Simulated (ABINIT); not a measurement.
# Calculated records

## Sr3SnO (Pm-3m): zone-centre phonons

The structure is cubic, space group Pm-3m (No. 221). Conventional cell: a = 5.022 Å, b = 5.022 Å, c = 5.022 Å, α = 90.00°, β = 90.00°, γ = 90.00°. Nearest to Sr lie 2 O at 2.51 Å. Nearest to Sn lie 12 Sr at 3.55 Å. Nearest to O lie 6 Sr at 2.51 Å. Farther neighbours and most contacts between anions are not listed.

```yaml
method: DFT LDA, scalar-relativistic, plane waves, PseudoDojo norm-conserving pseudopotentials
program: ABINIT 10.8.3
settings_of_one_run: cutoff 36 Ha, 6×6×6 k-mesh, nonlocal form spherical harmonics, Gaussian occupations, smearing width 0.01 Ha, q point (0, 0, 0), tolvrs 1.00e-10
notes: In a metal the frequencies hang on the k mesh and the smearing, most of all near Kohn anomalies.
space_group_after_relaxation: Pm-3m
volume_per_atom: 25.3 Å³
highest_optical_zone_centre_mode_no_lo_to_term: 262.6 cm⁻¹
lowest_optical_zone_centre_mode: 85.7 cm⁻¹
imaginary_optical_modes_at_the_zone_centre_no_q_mesh_in_this_session: none
```

At the LDA level the optical modes of Sr3SnO (Pm-3m) at the zone centre run from 86 to 263 cm⁻¹. These are harmonic frequencies at zero temperature: anharmonic shifts and linewidths and thermal expansion are left out.

Measured cost of this study's runs, whether or not they are used above (ABINIT, LDA, Sr3SnO, 5 atoms), on shared hosts:

| run | k-mesh | cutoff | hardware | wall time |
| --- | --- | --- | --- | --- |
| single point | 4×4×4 | 36 Ha | 10 MPI ranks of Arm Neoverse N1 | 31 s |
| relax cell and atoms | 6×6×6 | 44 Ha | 16 MPI ranks of Arm Neoverse N1 | 7.3 min |
| single point | 6×6×6 | 36 Ha | 16 MPI ranks of Arm Neoverse N1 | 75 s |
| zone-centre linear response | 6×6×6 | 36 Ha | 16 MPI ranks of Arm Neoverse N1 | 6 min |
| zone-centre analysis | 6×6×6 | 36 Ha | 1 thread of Arm Neoverse N1 | 0.56 s |

Each time is that of one step. Some steps read the files of earlier runs, which need not all be listed here.

[Host names and launcher messages were left out of these logs when they were recorded.]

[Logs are printed without paths, hosts, clocks, repeated set-up lines and the standing remarks that a program may print on its own settings, such as how far it seeks lower states.]

[Hosts, paths, dates, database ids (printed as entryN), source tags and the programs' standing remarks are cut or masked in the printed files.]
